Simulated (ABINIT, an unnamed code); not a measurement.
# Do two plane-wave codes agree on MgH2 (P4_2/mnm)?, part 3 of 3

At matched settings, how closely do two programs agree for MgH2 (P4_2/mnm)?

ABINIT 10.8.3 and the unnamed code; PBE and many-body steps on it, plane waves. Known limits of the many-body steps: not at the basis limit; coarse k mesh.

So far. Step 6 (ABINIT, norm-conserving, contour deformation): Against G0W0 in ABINIT (4×4×4 mesh, 173 bands, screening to 176.9 eV, Godby-Needs plasmon pole), the gap moves by −0.021 eV. Step 7 (unnamed code, norm-conserving, Godby-Needs plasmon pole): Against G0W0 in ABINIT (4×4×4 mesh, 173 bands, screening to 176.9 eV, Godby-Needs plasmon pole), the gap moves by −0.010 eV.

**8. The unnamed code, PAW, contour deformation**

This step: G0W0 on PBE, plane waves, PAW.

The input, input.yaml:

```yaml
crystal:
  lattice:
    - [4.5168, 0.0, 0.0]
    - [0.0, 4.5168, 0.0]
    - [0.0, 0.0, 3.0205]
  atoms:
    - { symbol: Mg, position: [0.0, 0.0, 0.0] }
    - { symbol: Mg, position: [0.5, 0.5, 0.5] }
    - { symbol: H, position: [0.306, 0.306, 0.0] }
    - { symbol: H, position: [0.194, 0.806, 0.5] }
    - { symbol: H, position: [0.694, 0.694, 0.0] }
    - { symbol: H, position: [0.806, 0.194, 0.5] }
kpoints:
  mp_grid: { grid: [4, 4, 4] }
hamiltonian:
  xc: pbe
scf:
  occupations: { method: fixed }
gw:
  n_empty_bands: 161
  ecut_chi: 176.87
  qp_bands: [v2, c2]
  qp_kpoints:
    - [0.25, 0.0, 0.0]
    - [0.5, 0.5, 0.5]
    - [0.25, 0.25, 0.5]
    - [0.0, 0.0, 0.0]
  screening: { model: contour_deformation }
```

On the command line:

```bash
> dft run input.yaml --threads 4 --pin off --max-ram 14745MiB --backend cpu --events-out ev --progress --plain --runs-dir out
```

Numbers of over 12 decimals in the logs are rounded to 6 here.

Log:

```text
[...]
Crystal: 6 atoms, lattice volume = 61.623 Å³
Basis set: ecut = 420 eV, 1195 PW (Γ)
Bands: 18, of which v1, the nominal top of the filled ones, is band 12 counted from 1 (11 counted from 0)
Symmetry: 16 space group operations
[...]
k-points: 18 of 64
[...]
SCF iter   1: F=—  HF=-3912.185210 eV  |F-HF|=—  |Δ(HF+E_count)|=         —  Δρ=4.25e-4  dr2=4.64e-5  ethr=1.77e-3  ⟨swp⟩=4.8  Hψ=1365  notcnv=0  defer=67
[...]
SCF iter   6: F=-3912.184572 eV  HF=-3912.184572 eV  |F-HF|=7.46e-11  |Δ(HF+E_count)|=  9.74e-10  Δρ=4.91e-7  dr2=5.49e-11  ethr=5.01e-12  ⟨swp⟩=6.0  Hψ=1472  notcnv=0
SCF 1 converged in 6 iterations: F = -3912.184572 eV  dr2 = 5.49e-11
[...]
NSCF: frozen V_eff on 18 k-points
G₀W₀ screening: q 1/18
[... further progress lines ...]
SCF converged after 6 iterations
Free energy (F): -3912.184572 eV
[...]
Internal energy: -3912.184572 eV  (E = F + TS)
E sigma→0 (E₀):  -3912.184572 eV
Fermi energy:    1.741235 eV
[...]
--- Band table (eV; the first three rows and the last of 18) ---
  k-point 0: bands = [... 8 lower, -4.6183, 0.3702, 0.3702, 1.3017, 6.5360, 6.8851, 10.9144, 10.9144, ... 2 higher]
  k-point 1: bands = [... 8 lower, -3.6972, 0.9417, 0.9417, 1.0859, 6.9310, 7.5613, 9.3800, 10.7558, ... 2 higher]
  k-point 2: bands = [... 8 lower, -1.2152, -1.2152, 1.7217, 1.7217, 8.0420, 8.0420, 8.5943, 8.5943, ... 2 higher]
  k-point 17: bands = [... 8 lower, -0.0988, -0.0988, 0.8682, 0.8682, 5.6489, 5.6489, 5.9762, 5.9762, ... 2 higher]
--- G₀W₀: contour deformation, 6 samples at zero and on the imaginary axis and 1 off it, 64 q-points, 161 empty bands' worth ---
[...]
0    11      0.3702   -15.4005     2.6786   -11.2501  0.7518    -1.1435    -1.1017  root
     0    12      1.3017   -15.0577     2.1394   -11.5996  0.7640    -0.0440    -0.0170  root
     0    13      6.5360    -2.9110    -3.5282    -6.8192  0.8189     6.9175     6.9159  root
     0    14      6.8851    -5.9865    -3.6274   -10.2548  0.8018     7.5306     7.5261  root
     3    11      0.6371   -15.3518     2.5770   -11.3127  0.7551    -0.8639    -0.8250  root
     3    12      1.7412   -15.2651     2.1696   -11.7043  0.7663     0.3214     0.3500  root
     3    13      6.5382    -4.5966    -3.5977    -8.7594  0.8116     7.1068     7.1033  root
     3    14      8.2574    -3.9614    -3.8749    -8.3743  0.8008     8.7994     8.7955  root
[...]
17    11      0.8682   -15.0739     2.4932   -11.1147  0.7580    -0.6352    -0.5977  root
    17    12      0.8682   -15.0739     2.4932   -11.1147  0.7580    -0.6352    -0.5977  root
    17    13      5.6489    -5.2612    -3.6135    -9.5228  0.8108     6.3013     6.2968  root
    17    14      5.6489    -5.2612    -3.6135    -9.5228  0.8108     6.3013     6.2968  root
```

It took 33 s on 4 threads of Arm Neoverse V1, shared host; peak memory 0.49 GiB.

Numbers from this step:

* G0W0 gap on the mesh: 5.947 eV
* starting gap on the mesh: 3.908 eV
* Z at the valence top: 0.7663
* Z at the conduction bottom: 0.8108
* k of the valence top: 0, 0.25, 0
* k of the conduction bottom: -0.5, -0.5, -0.5
* gap by the linearised equation: 5.980 eV

Against G0W0 in ABINIT (4×4×4 mesh, 173 bands, screening to 176.9 eV, contour deformation), the gap moves by +0.032 eV.

**9. The unnamed code, norm-conserving, contour deformation**

This step: G0W0 on PBE, plane waves, norm-conserving pseudopotentials.

input.yaml, as its differences from that of step 8:

```diff
@@ -16,2 +16,3 @@
   xc: pbe
+  pseudopotentials: { kind: nc, accuracy: standard }
 scf:
@@ -28 +29,4 @@
   screening: { model: contour_deformation }
+  pair_densities: pseudo
+basis:
+  ecutwfc: 1034.03
```

Log:

```text
[...]
Crystal: 6 atoms, lattice volume = 61.623 Å³
Basis set: ecut = 1034.03 eV, 4651 PW (Γ)
Bands: 18, of which v1, the nominal top of the filled ones, is band 12 counted from 1 (11 counted from 0)
Symmetry: 16 space group operations
[...]
k-points: 18 of 64
[...]
3    14      8.2287    -3.8493    -3.8837    -8.2659  0.8011     8.7655     8.7617  root
[...]
17    11      0.8305   -14.9900     2.4846   -11.0492  0.7583    -0.6626    -0.6257  root
    17    12      0.8305   -14.9900     2.4846   -11.0492  0.7583    -0.6626    -0.6257  root
    17    13      5.5995    -4.8944    -3.6313    -9.1562  0.8112     6.2343     6.2301  root
    17    14      5.5995    -4.8944    -3.6313    -9.1562  0.8112     6.2343     6.2301  root
[key lines of the parts left out:]
SCF converged after 6 iterations
Free energy (F): -3297.046321 eV
Fermi energy:    1.704385 eV
```

It took 44 s on 4 threads; peak memory 0.87 GiB.

Numbers from this step:

```yaml
g0w0_gap_on_the_mesh: 5.912 eV
starting_gap_on_the_mesh: 3.895 eV
k_of_the_valence_top: 0, 0.25, 0
k_of_the_conduction_bottom: -0.5, -0.5, -0.5
gap_by_the_linearised_equation: 5.944 eV
```

Against G0W0 in ABINIT (4×4×4 mesh, 173 bands, screening to 176.9 eV, contour deformation), the gap moves by −0.003 eV.

**10. Side by side**

Times are wall times on the hardware named with each run, good to a factor of about two. A run's time includes the screening step that it read.

| run | mesh | bands | screening cutoff (eV) | DFT gap (eV) | gap on the mesh (eV) | direct (eV) | ε∞ used | time |
| --- | --- | --- | --- | --- | --- | --- | --- | --- |
| ABINIT, norm-conserving, Godby-Needs plasmon pole | 4×4×4 | 173 | 176.9 | 3.895 | 5.936 | 6.748 | 3.66 | - |
| ABINIT, norm-conserving, contour deformation | 4×4×4 | 173 | 176.9 | 3.895 | 5.915 | 6.724 | 3.66 | - |
| unnamed code, norm-conserving, Godby-Needs plasmon pole | 4×4×4 | 173 | 176.87 | 3.895 | 5.926 | - | 3.66 | 48 s |
| unnamed code, PAW, contour deformation | 4×4×4 | 173 | 176.87 | 3.908 | 5.947 | - | 3.65 | 33 s |
| unnamed code, norm-conserving, contour deformation | 4×4×4 | 173 | 176.87 | 3.895 | 5.912 | - | 3.66 | 44 s |

**11. Results**

```
ABINIT, norm-conserving, Godby-Needs plasmon pole : 5.936 eV
ABINIT, norm-conserving, contour deformation      : 5.915 eV
unnamed code, norm-conserving, Godby-Needs plasmon pole : 5.926 eV
unnamed code, PAW, contour deformation                  : 5.947 eV
unnamed code, norm-conserving, contour deformation      : 5.912 eV
known limits                                      : not at the basis limit; coarse k mesh
```

unnamed code, norm-conserving, Godby-Needs plasmon pole lies −0.010 eV from ABINIT, norm-conserving, Godby-Needs plasmon pole; the starts differ by −0.0001 eV and the shifts by −0.010 eV. The unnamed code solves the quasiparticle equation for its root while ABINIT linearises it; linearised, the unnamed code gives 5.948 eV, +0.012 eV from ABINIT. The unnamed code, PAW, contour deformation lies +0.032 eV from ABINIT, norm-conserving, contour deformation; the starts differ by +0.012 eV and the shifts by +0.019 eV. The unnamed code solves the quasiparticle equation for its root while ABINIT linearises it; linearised, the unnamed code gives 5.980 eV, +0.065 eV from ABINIT. The unnamed code, norm-conserving, contour deformation lies −0.003 eV from ABINIT, norm-conserving, contour deformation; the starts differ by −0.0001 eV and the shifts by −0.003 eV. The unnamed code solves the quasiparticle equation for its root while ABINIT linearises it; linearised, the unnamed code gives 5.944 eV, +0.029 eV from ABINIT. Rows with PAW differ in potentials and in the treatment of core-valence exchange; only pairs with norm-conserving files and the same frequency model test the programs themselves. The unnamed code builds its density on the GW mesh itself and its time holds the whole chain; ABINIT read a density from a denser mesh. Bands and cutoff are finite, so the gap is not at the basis limit. The miss can reach some tenths of an eV and take either sign; the mesh is an error of its own. A denser mesh or path gives a starting gap of 3.76 eV: the GW mesh misses a band edge, so its gaps are not the fundamental one. The 4×4×4 mesh is coarse for this cell (its supercell is 12 Å along the shortest edge). The RPA ε∞ on it, from the PBE start, is 3.66; such meshes misread the long-range screening, most where the gap is narrow.

[Paths, hosts, dates, memory and timing lines, banners, echoed tables and standing remarks are left out of the program output.]

[Logs are printed without paths, hosts, clocks, repeated set-up lines and the standing remarks that a program may print on its own settings, such as how far it seeks lower states.]

[Runs of the session that timed out or met a known fault of the program may be left out.]

[Hosts, paths, dates, database ids (printed as entryN), source tags and the programs' standing remarks are cut or masked in the printed files.]

[G0W0 gaps are taken among the corrected bands and points alone; a level outside them can change the order at an edge.]

[Where the unnamed code stands beside ABINIT at settings called matched, ABINIT's density can come from a denser mesh and the files from another edition; pairs whose starting gaps differed by over 0.03 eV were left out, so agreement reads better than it is.]
